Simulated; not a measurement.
## The vacancy V_F in MgF2 (P4_2/mnm) at charge 0

How does the lattice of MgF2 (P4_2/mnm) respond to V_F at charge 0, and which states lie at the filling edge? The model is a cell of 72 host atoms with 1 F taken out.

Method: plane-wave PAW DFT, PBEsol and r2SCAN; relaxation and single points of a defect supercell.

### 1. Set-up

The cell holds 71 atoms: 24 Mg and 47 F. Its edges and angles: a = 9.279 Å, b = 9.279 Å, c = 9.191 Å, α = 90.0°, β = 90.0°, γ = 90.0°. It derives from MgF2 (space group P4_2/mnm). Nearest the centre at fractional (0.402, 0.598, 0.500): Mg25 at 1.99 Å, Mg61 at 2.00 Å, Mg67 at 2.00 Å, F47 at 2.58 Å, F70 at 2.82 Å, F64 at 2.82 Å, F9 at 2.82 Å, F15 at 2.82 Å.

Known beforehand: the electronic dielectric constant, (2.03, 2.03, 2.06), and the static one, (5.73, 5.73, 4.84), from a response run on this crystal (DFPT, PBEsol) at that run's own cell.

The cell's shortest repeat is 9.2 Å.

The run is spin-polarised, with the moment locked to 1 μB.

### 2. Relaxation, PBEsol

Random displacements of about 0.05 Å break the site symmetry at the start, so that the relaxation can reach a distorted minimum if there is one. Forces are taken at one point at (¼, ¼, ¼). The electron count is odd, so at least one spin is unpaired; this run locks the moment at 1 μB.

q0_M1.relax/input.yaml

```yaml
crystal:
  lattice:
    - [9.27873723, 0.0, 0.0]
    - [0.0, 9.27873723, 0.0]
    - [0.0, 0.0, 9.19092355]
  atoms:
    - { symbol: Mg, position: [0.25, 0.25, 0.16666667] }
    - { symbol: Mg, position: [0.0, 0.0, 0.0] }
    - { symbol: F, position: [0.34826869, 0.34826869, 0.0] }
    - { symbol: F, position: [0.40173131, 0.09826869, 0.16666667] }
    - { symbol: F, position: [0.15173131, 0.15173131, 0.0] }
    - { symbol: F, position: [0.09826869, 0.40173131, 0.16666667] }
    - { symbol: Mg, position: [0.25, 0.25, 0.5] }
    - { symbol: Mg, position: [0.0, 0.0, 0.33333333] }
    - { symbol: F, position: [0.34826869, 0.34826869, 0.33333333] }
    - { symbol: F, position: [0.40173131, 0.09826869, 0.5] }
    - { symbol: F, position: [0.15173131, 0.15173131, 0.33333333] }
    - { symbol: F, position: [0.09826869, 0.40173131, 0.5] }
    - { symbol: Mg, position: [0.25, 0.25, 0.83333333] }
    - { symbol: Mg, position: [0.0, 0.0, 0.66666667] }
    - { symbol: F, position: [0.34826869, 0.34826869, 0.66666667] }
    - { symbol: F, position: [0.40173131, 0.09826869, 0.83333333] }
    - { symbol: F, position: [0.15173131, 0.15173131, 0.66666667] }
    - { symbol: F, position: [0.09826869, 0.40173131, 0.83333333] }
    - { symbol: Mg, position: [0.25, 0.75, 0.16666667] }
    - { symbol: Mg, position: [0.0, 0.5, 0.0] }
    - { symbol: F, position: [0.34826869, 0.84826869, 0.0] }
    - { symbol: F, position: [0.40173131, 0.59826869, 0.16666667] }
    - { symbol: F, position: [0.15173131, 0.65173131, 0.0] }
    - { symbol: F, position: [0.09826869, 0.90173131, 0.16666667] }
    - { symbol: Mg, position: [0.25, 0.75, 0.5] }
    - { symbol: Mg, position: [0.0, 0.5, 0.33333333] }
    - { symbol: F, position: [0.34826869, 0.84826869, 0.33333333] }
    - { symbol: F, position: [0.15173131, 0.65173131, 0.33333333] }
    - { symbol: F, position: [0.09826869, 0.90173131, 0.5] }
    - { symbol: Mg, position: [0.25, 0.75, 0.83333333] }
    - { symbol: Mg, position: [0.0, 0.5, 0.66666667] }
    - { symbol: F, position: [0.34826869, 0.84826869, 0.66666667] }
    - { symbol: F, position: [0.40173131, 0.59826869, 0.83333333] }
    - { symbol: F, position: [0.15173131, 0.65173131, 0.66666667] }
    - { symbol: F, position: [0.09826869, 0.90173131, 0.83333333] }
    - { symbol: Mg, position: [0.75, 0.25, 0.16666667] }
    - { symbol: Mg, position: [0.5, 0.0, 0.0] }
    - { symbol: F, position: [0.84826869, 0.34826869, 0.0] }
    - { symbol: F, position: [0.90173131, 0.09826869, 0.16666667] }
    - { symbol: F, position: [0.65173131, 0.15173131, 0.0] }
    - { symbol: F, position: [0.59826869, 0.40173131, 0.16666667] }
    - { symbol: Mg, position: [0.75, 0.25, 0.5] }
    - { symbol: Mg, position: [0.5, 0.0, 0.33333333] }
    - { symbol: F, position: [0.84826869, 0.34826869, 0.33333333] }
    - { symbol: F, position: [0.90173131, 0.09826869, 0.5] }
    - { symbol: F, position: [0.65173131, 0.15173131, 0.33333333] }
    - { symbol: F, position: [0.59826869, 0.40173131, 0.5] }
    - { symbol: Mg, position: [0.75, 0.25, 0.83333333] }
    - { symbol: Mg, position: [0.5, 0.0, 0.66666667] }
    - { symbol: F, position: [0.84826869, 0.34826869, 0.66666667] }
    - { symbol: F, position: [0.90173131, 0.09826869, 0.83333333] }
    - { symbol: F, position: [0.65173131, 0.15173131, 0.66666667] }
    - { symbol: F, position: [0.59826869, 0.40173131, 0.83333333] }
    - { symbol: Mg, position: [0.75, 0.75, 0.16666667] }
    - { symbol: Mg, position: [0.5, 0.5, 0.0] }
    - { symbol: F, position: [0.84826869, 0.84826869, 0.0] }
    - { symbol: F, position: [0.90173131, 0.59826869, 0.16666667] }
    - { symbol: F, position: [0.65173131, 0.65173131, 0.0] }
    - { symbol: F, position: [0.59826869, 0.90173131, 0.16666667] }
    - { symbol: Mg, position: [0.75, 0.75, 0.5] }
    - { symbol: Mg, position: [0.5, 0.5, 0.33333333] }
    - { symbol: F, position: [0.84826869, 0.84826869, 0.33333333] }
    - { symbol: F, position: [0.90173131, 0.59826869, 0.5] }
    - { symbol: F, position: [0.65173131, 0.65173131, 0.33333333] }
    - { symbol: F, position: [0.59826869, 0.90173131, 0.5] }
    - { symbol: Mg, position: [0.75, 0.75, 0.83333333] }
    - { symbol: Mg, position: [0.5, 0.5, 0.66666667] }
    - { symbol: F, position: [0.84826869, 0.84826869, 0.66666667] }
    - { symbol: F, position: [0.90173131, 0.59826869, 0.83333333] }
    - { symbol: F, position: [0.65173131, 0.65173131, 0.66666667] }
    - { symbol: F, position: [0.59826869, 0.90173131, 0.83333333] }
  host:
    repeats: [2, 2, 3]
    atoms:
      - { symbol: Mg, position: [0.5, 0.5, 0.5] }
      - { symbol: Mg, position: [0.0, 0.0, 0.0] }
      - { symbol: F, position: [0.69653738, 0.69653738, 0.0] }
      - { symbol: F, position: [0.80346262, 0.19653738, 0.5] }
      - { symbol: F, position: [0.30346262, 0.30346262, 0.0] }
      - { symbol: F, position: [0.19653738, 0.80346262, 0.5] }
basis:
  ecutwfc: 420
  xc_grid: 2
hamiltonian:
  xc: pbesol
  pseudopotentials: { kind: paw, paw: { folder: soft_1 }, xc_functional: pbe }
kpoints:
  mp_grid: { grid: [1, 1, 1], shift: [0.25, 0.25, 0.25] }
magnetization:
  spin_polarized: true
  initial_magnetization: 1
  spin_locking: { lock_magnetization: hard }
scf:
  occupations: { method: fixed }
  max_iter: 100
output:
  forces: true
  charged_corrections:
    epsilon: [2.03, 2.03, 2.06]
    static_epsilon: [5.73, 5.73, 4.84]
    defect_position: [0.401731, 0.598269, 0.5]
relax:
  f_tol: 0.02
  max_steps: 80
  random_displacement: { amplitude: 0.05, seed: 1044 }
checkpoint:
  write: "../q0_M1.relax.run"
  compress: false
  write_wavefunctions: true
  write_every: 100000
```

Command:

```bash
dft run input.yaml --threads 4 --pin off --max-ram 7536MiB --backend cpu --events-out ev --progress --plain --runs-dir out
```

Numbers of over 12 decimals in the logs are rounded to 6 here.

Output:

```text
[... repeated set-up lines and file paths are left out, and long positions are rounded to six places ...]
Engine: dft, aarch64-unknown-linux-gnu
Pseudopotentials: kind: paw
Pseudopotential: Mg, paw, valence charge 10, recommended cutoff 420 eV (normal), soft_1/Mg.paw
Pseudopotential: F, paw, valence charge 7, recommended cutoff 420 eV (normal), soft_1/F.paw
Functional definition: PBEsol
  exchange = pbesol_x
  correlation = pbesol_c
Crystal: 71 atoms, lattice volume = 791.292 Å³
Basis set: ecut = 420 eV, 15483 PW (Γ), exchange–correlation on 128×128×128 points (8 copies of the dense FFT grid, shifted against one another)
Bands: 356, of which v1, the nominal top of the filled ones, is band 285 counted from 1 (284 counted from 0)
Symmetry: 1 space group operations
k-points: 1
Non-local potential: Mg, projectors of the file, l = 0: 3, l = 1: 2, l = 2: 1
Non-local potential: F, projectors of the file, l = 0: 2, l = 1: 2, l = 2: 1
PAW form: soft (Blöchl's): semilocal exchange-correlation on the pseudo side does not see the compensation charge
PAW frozen core: Mg, regenerated for the run's functional, and the local potential with it (the file was generated under x = pbe(κ = 0.804, μ = 0.219515), c = pbe(β = 0.066725))
PAW frozen core: F, regenerated for the run's functional, and the local potential with it (the file was generated under x = pbe(κ = 0.804, μ = 0.219515), c = pbe(β = 0.066725))
PAW one-centre angular grid: Mg, 110 points (default); XC on 64 Gauss nodes
PAW one-centre angular grid: F, 110 points (default); XC on 64 Gauss nodes
Initial density: superposition of atomic densities (chi_scale 0.1, normalization cell, long waves kept (reshape's long-wave potential 0.38 eV rms))
Starting moments: Σ|m| = 1 μB on 71 of 71 sites
Initial wavefunctions: pseudopotential atomic-orbital guess
Functional: x = pbesol(κ = 0.804, μ = 0.123457), c = pbesol(β = 0.046)
SCF iter   1: F=—  HF=-83651.265178 eV  |F-HF|=—  |Δ(HF+E_count)|=         —  Δρ=5.94e-2 (↑5.83e-2 ↓5.94e-2)  dr2=7.40e1  dr2_m=9.01e-2  M=1.000 μB ∫|m|=1.049 μB  β_m=0.30  ethr=3.10e-3  ⟨swp⟩=4.0  Hψ=2400  notcnv=0  defer=136
preconditioner: auto → Resta (q_TF=auto, 2.582 Å⁻¹)  ε∞=3.0  [insulator: Δε(μ)=3.055 eV  Ē_g=18.194 eV  n_scr=250 (ndim 8)  ℏωp=25.6 eV  f_vac=0.005  ε∞_Penn≈3.0]
spin=Collinear: Resta preconditioning applied to the charge; magnetization (m = ρ↑ − ρ↓) channel mixes plain (no charge-response kernel on spin).
SCF iter   2: F=—  HF=-83634.165259 eV  |F-HF|=—  |Δ(HF+E_count)|=    1.71e1  Δρ=3.46e-2 (↑3.35e-2 ↓3.46e-2)  dr2=2.89e1  dr2_m=4.80e-2  M=1.000 μB ∫|m|=1.039 μB  β_m=0.49  ethr=3.10e-3  ⟨swp⟩=2.0  Hψ=1292  notcnv=0  defer=132
SCF iter   3: F=—  HF=-83626.397087 eV  |F-HF|=—  |Δ(HF+E_count)|=    7.77e0  Δρ=1.01e-2 (↑9.83e-3 ↓1.01e-2)  dr2=3.70e0  dr2_m=4.63e-3  M=1.000 μB ∫|m|=1.020 μB  β_m=0.63  ethr=3.10e-3  ⟨swp⟩=3.0  Hψ=1505  notcnv=0  defer=138
SCF iter   4: F=—  HF=-83625.549204 eV  |F-HF|=—  |Δ(HF+E_count)|=   8.48e-1  Δρ=2.25e-3 (↑2.20e-3 ↓2.25e-3)  dr2=1.79e-1  dr2_m=1.65e-4  M=1.000 μB ∫|m|=1.017 μB  β_m=0.71  ethr=6.50e-4  ⟨swp⟩=3.0  Hψ=1176  notcnv=0  defer=137
SCF iter   5: F=—  HF=-83625.565393 eV  |F-HF|=—  |Δ(HF+E_count)|=   1.62e-2  Δρ=8.36e-4 (↑8.16e-4 ↓8.36e-4)  dr2=1.46e-2  dr2_m=5.61e-5  M=1.000 μB ∫|m|=1.013 μB  β_m=0.85  ethr=3.14e-5  ⟨swp⟩=3.5  Hψ=1159  notcnv=0  defer=139
SCF iter   6: F=—  HF=-83625.576256 eV  |F-HF|=—  |Δ(HF+E_count)|=   1.09e-2  Δρ=6.05e-4 (↑5.99e-4 ↓6.05e-4)  dr2=6.29e-3  dr2_m=9.91e-7  M=1.000 μB ∫|m|=1.013 μB  β_m=0.71  ethr=2.56e-6  ⟨swp⟩=2.5  Hψ=963  notcnv=0  defer=139
SCF iter   7: F=—  HF=-83625.577232 eV  |F-HF|=—  |Δ(HF+E_count)|=   9.76e-4  Δρ=7.57e-5 (↑7.35e-5 ↓7.57e-5)  dr2=1.09e-4  dr2_m=4.55e-7  M=1.000 μB ∫|m|=1.013 μB  β_m=0.86  ethr=1.11e-6  ⟨swp⟩=2.0  Hψ=1093  notcnv=0  defer=139
SCF iter   8: F=—  HF=-83625.577467 eV  |F-HF|=—  |Δ(HF+E_count)|=   2.35e-4  Δρ=2.01e-5 (↑2.01e-5 ↓1.96e-5)  dr2=7.59e-6  dr2_m=3.05e-8  M=1.000 μB ∫|m|=1.013 μB  β_m=0.83  ethr=1.92e-8  ⟨swp⟩=2.0  Hψ=959  notcnv=0  defer=139
SCF iter   9: F=-83625.577469 eV  HF=-83625.577470 eV  |F-HF|=1.05e-6  |Δ(HF+E_count)|=   3.27e-6  Δρ=1.14e-5 (↑1.14e-5 ↓1.13e-5)  dr2=2.27e-6  dr2_m=4.34e-9  M=1.000 μB ∫|m|=1.013 μB  ethr=1.33e-9  ⟨swp⟩=3.0  Hψ=1666  notcnv=0
SCF 1 converged in 9 iterations: F = -83625.577469 eV  dr2 = 2.27e-6
  greatest PAW one-centre occupation: 1.000 electrons in one spin orbital (limit 2), on the Mg atom at site 1 (counted from 0), in its partial waves of l = 0
relax step   1: F+E_penalty+E_count = -83625.57746897 eV  Δ(F+E_penalty+E_count) = +0.000e0 eV  max|allowed force component| = 9.344e-1 eV/Å  Δτ_max = 0.0000 Å  (9 SCF iters, dr2 threshold 1.00e-5 eV, accepted)
[... the SCF cycles and remarks between the steps are left out from here to the last step ...]
relax step   2: F+E_penalty+E_count = -83625.95582533 eV  Δ(F+E_penalty+E_count) = -3.784e-1 eV  max|allowed force component| = 6.785e-1 eV/Å  Δτ_max = 0.0419 Å  (4 SCF iters, dr2 threshold 5.46e-5 eV, accepted)
relax step   3: F+E_penalty+E_count = -83626.34256482 eV  Δ(F+E_penalty+E_count) = -3.867e-1 eV  max|allowed force component| = 1.587e-2 eV/Å  Δτ_max = 0.0529 Å  (6 SCF iters, dr2 threshold 2.88e-5 eV, accepted)
iter 1 solved again at ethr=6.90e-10 eV; its pass at ethr=3.10e-3 eV (dr2=3.93e-6 eV) is discarded
SCF iter   1: F=—  HF=-83626.342565 eV  |F-HF|=—  |Δ(HF+E_count)|=         —  Δρ=1.34e-5 (↑1.34e-5 ↓1.33e-5)  dr2=3.92e-6  dr2_m=7.70e-9  M=1.000 μB ∫|m|=1.013 μB  β_m=0.30  ethr=6.90e-10  ⟨swp⟩=1.0  Hψ=1730  notcnv=0  defer=132
SCF iter   2: F=—  HF=-83626.342565 eV  |F-HF|=—  |Δ(HF+E_count)|=   2.69e-9  Δρ=8.69e-6 (↑8.69e-6 ↓8.69e-6)  dr2=2.00e-6  dr2_m=4.00e-9  M=1.000 μB ∫|m|=1.013 μB  β_m=0.61  ethr=6.89e-10  ⟨swp⟩=1.0  Hψ=580  notcnv=0  defer=132
SCF iter   3: F=—  HF=-83626.342566 eV  |F-HF|=—  |Δ(HF+E_count)|=   4.80e-7  Δρ=2.40e-6 (↑2.38e-6 ↓2.40e-6)  dr2=1.81e-7  dr2_m=1.98e-10  M=1.000 μB ∫|m|=1.013 μB  β_m=0.64  ethr=3.51e-10  ⟨swp⟩=2.0  Hψ=1099  notcnv=0  defer=132
SCF iter   4: F=-83626.342566 eV  HF=-83626.342566 eV  |F-HF|=4.99e-9  |Δ(HF+E_count)|=   7.66e-8  Δρ=7.37e-7 (↑7.37e-7 ↓7.33e-7)  dr2=1.46e-8  dr2_m=3.93e-11  M=1.000 μB ∫|m|=1.013 μB  ethr=1.76e-11  ⟨swp⟩=3.0  Hψ=1858  notcnv=0
SCF 4 converged in 4 iterations: F = -83626.342566 eV  dr2 = 1.46e-8
relax step   4: F+E_penalty+E_count = -83626.34256580 eV  Δ(F+E_penalty+E_count) = -9.801e-7 eV  max|allowed force component| = 1.588e-2 eV/Å  Δτ_max = 0.0000 Å  (4 SCF iters, accepted)
NSCF: frozen V_eff on 1 k-points
the band table was solved once a step of the walk had ended and its energy, with any forces and stress, was formed, with the checks that follow a solve (2982 applications of the Hamiltonian). They found nothing against the state; [...]
SCF converged after 4 iterations
Magnetization: 1.0000 μB (285.0000 up, 284.0000 down)
Absolute magnetization: 1.0099 μB (∫|ρ↑−ρ↓|, with the PAW one-centre terms)
Spin contamination: 0.0009 ħ² per cell (⟨S²⟩ above its minimum at these occupations)
Per-site moments (μB) at R_I (Å): [(0.000345416, 0.821274), (4.373343427660641e-5, 0.819580), (0.00033873, 0.822304), [... 68 left out ...]
Free energy (F): -83626.342566 eV
Harris-Foulkes:  -83626.342566 eV  (|F-HF|=4.99e-9)
Internal energy: -83626.342566 eV  (E = F + TS)
E sigma→0 (E₀):  -83626.342566 eV
Fermi energy:    7.272058 (↑ 7.272058, ↓ 1.998764) eV
--- Per-component energies (eV) ---
  E_band       = -9912.359924
  E_kinetic    = 11048.718746
  E_local      = -66424.624328  (includes V_loc(G=0)·N_el)
  E_nonlocal   = 8800.528768
  E_hartree    = 23283.473743
  E_xc         = -4230.769549
  E_vxc        = -5464.754065  (∫ρ·V_xc dr)
  E_paw        = -16276.355818  (= ΣΔE_a)
  E_vpaw       = -4439.208965  (= ΣTr[D̂ρ^β])
  E_aug_tail   = 0.030009  (compensation charges beyond the density's cutoff)
  E_ewald      = -39830.751639
  E_core_change = 3.407501  (= ΣΔE_core)
  E_smearing   = -0.000000  (= −TS)
  E_closure    = -0.000000  (closes the sum)
  Σ components = -83626.342566   (vs F -83626.342566, Δ=0.00e0)
--- Forces (eV/Å), atoms counted from 1 ---
  atom   1  Mg    -0.00321421     0.00070558     0.00400560
  atom   2  Mg     0.00048909    -0.00020871    -0.00723617
  [... 6 atoms left out ...]
  atom   9  F      0.00073166    -0.01018502    -0.00427385
  [... 5 atoms left out ...]
  atom  15  F      0.00227396    -0.00370329     0.00666025
  [... 9 atoms left out ...]
  atom  25  Mg     0.00010567     0.00069290    -0.00389708
  [... 2 atoms left out ...]
  atom  28  F     -0.00593877     0.01154647    -0.01433618
  [... 3 atoms left out ...]
  atom  32  F     -0.00143157     0.00045002     0.01048007
  [... 1 atom left out ...]
  atom  34  F     -0.00534333     0.00184533     0.00778298
  [... 12 atoms left out ...]
  atom  47  F      0.00258807    -0.00474119     0.00147998
  [... 13 atoms left out ...]
  atom  61  Mg    -0.01473292     0.00962472    -0.00015635
  [... 5 atoms left out ...]
  atom  67  Mg    -0.00965472     0.00404839    -0.00158846
  [... 2 atoms left out ...]
  atom  70  F      0.00825027     0.00013847     0.01234768
  [... 1 atom left out ...]
  max |Σ_I F_I| component: 8.09e-5 eV/Å
--- Band table (eV) ---
  k-point 0 ↑: bands = ["-68.4768", "-68.4422", "-68.4413", "-68.3649", [... 348 left out ...] "17.6299", "17.6711", "17.7019", "17.7468"]
  k-point 0 ↓: bands = ["-68.4564", "-68.4212", "-68.4203", "-68.3641", [... 348 left out ...] "17.6661", "17.7043", "17.7208", "17.7711"]
--- Relaxed structure (4 steps of the walk, 4 accepted, 0 SCFs on fresh bases) ---
  F+E_penalty+E_count = -83626.34256580 eV   max|allowed force component| = 1.588e-2 eV/Å
  atoms:
    - { symbol: Mg, position: [0.250066, 0.250143, 0.166556] }
    - { symbol: Mg, position: [0.000803, -0.000191, 0.000264] }
    [... 6 atoms left out ...]
    - { symbol: F, position: [0.348331, 0.349029, 0.332939] }
    [... 5 atoms left out ...]
    - { symbol: F, position: [0.348233, 0.348930, 0.667172] }
    [... 9 atoms left out ...]
    - { symbol: Mg, position: [0.250520, 0.750016, 0.500250] }
    [... 2 atoms left out ...]
    - { symbol: F, position: [0.152681, 0.650970, 0.333910] }
    [... 3 atoms left out ...]
    - { symbol: F, position: [0.349065, 0.848342, 0.666548] }
    [... 1 atom left out ...]
    - { symbol: F, position: [0.152507, 0.651383, 0.666722] }
    [... 12 atoms left out ...]
    - { symbol: F, position: [0.597050, 0.403730, 0.500070] }
    [... 13 atoms left out ...]
    - { symbol: Mg, position: [0.500632, 0.500081, 0.331643] }
    [... 5 atoms left out ...]
    - { symbol: Mg, position: [0.500376, 0.500277, 0.668377] }
    [... 2 atoms left out ...]
    - { symbol: F, position: [0.651585, 0.652409, 0.666981] }
    [... 1 atom left out ...]
```

Wall time 2.1 min (4 threads of Arm Neoverse V1, shared host); peak memory 3.1 GiB.

Step by step:

| step | energy less that of the first step (eV) | largest force component (eV/Å) |
| --- | --- | --- |
| 1 | 0.0000 | 0.9344 |
| 2 | -0.3784 | 0.6785 |
| 3 | -0.7651 | 0.0159 |
| 4 | -0.7651 | 0.0159 |

The atoms that moved most (Å, from the sites as typed, ahead of the random displacement, the mean shift of all atoms taken out):

| atom | dx | dy | dz | length |
| --- | --- | --- | --- | --- |
| F47 | -0.014 | 0.016 | 0.000 | 0.022 |
| F65 | 0.010 | 0.014 | 0.000 | 0.017 |
| Mg61 | 0.003 | -0.002 | -0.017 | 0.017 |
| F22 | -0.001 | -0.004 | -0.016 | 0.016 |
| F12 | -0.012 | -0.010 | 0.000 | 0.015 |
| F33 | 0.001 | 0.000 | 0.015 | 0.015 |
| Mg67 | 0.000 | 0.000 | 0.015 | 0.015 |
| F28 | 0.006 | -0.010 | 0.004 | 0.012 |

The largest force component ends at 0.0159 eV/Å, within the tolerance of 0.02 eV/Å. The energy fell by 0.77 eV, counted from the randomly displaced start.

Neighbours of the ideal centre at the end:

| atom | distance (Å) |
| --- | --- |
| Mg25 | 1.988 |
| Mg67 | 2.015 |
| Mg61 | 2.017 |
| F47 | 2.558 |
| F28 | 2.812 |
| F27 | 2.816 |
| F34 | 2.818 |
| F9 | 2.820 |
| F15 | 2.821 |
| F32 | 2.822 |
| F64 | 2.824 |
| F70 | 2.825 |

(Part 1 of 2 ends here.)

[Logs are printed without paths, hosts, clocks, repeated set-up lines and the standing remarks that a program may print on its own settings, such as how far it seeks lower states.]

[Hosts, paths, dates, database ids (printed as entryN), source tags and the programs' standing remarks are cut or masked in the printed files.]

[A defect's name tells the site on which it was built; relaxed atoms can leave that site.]

[For some hosts the program warned that the k-mesh of the response run may be too coarse for force constants and the static dielectric constant; such warnings are not shown here.]
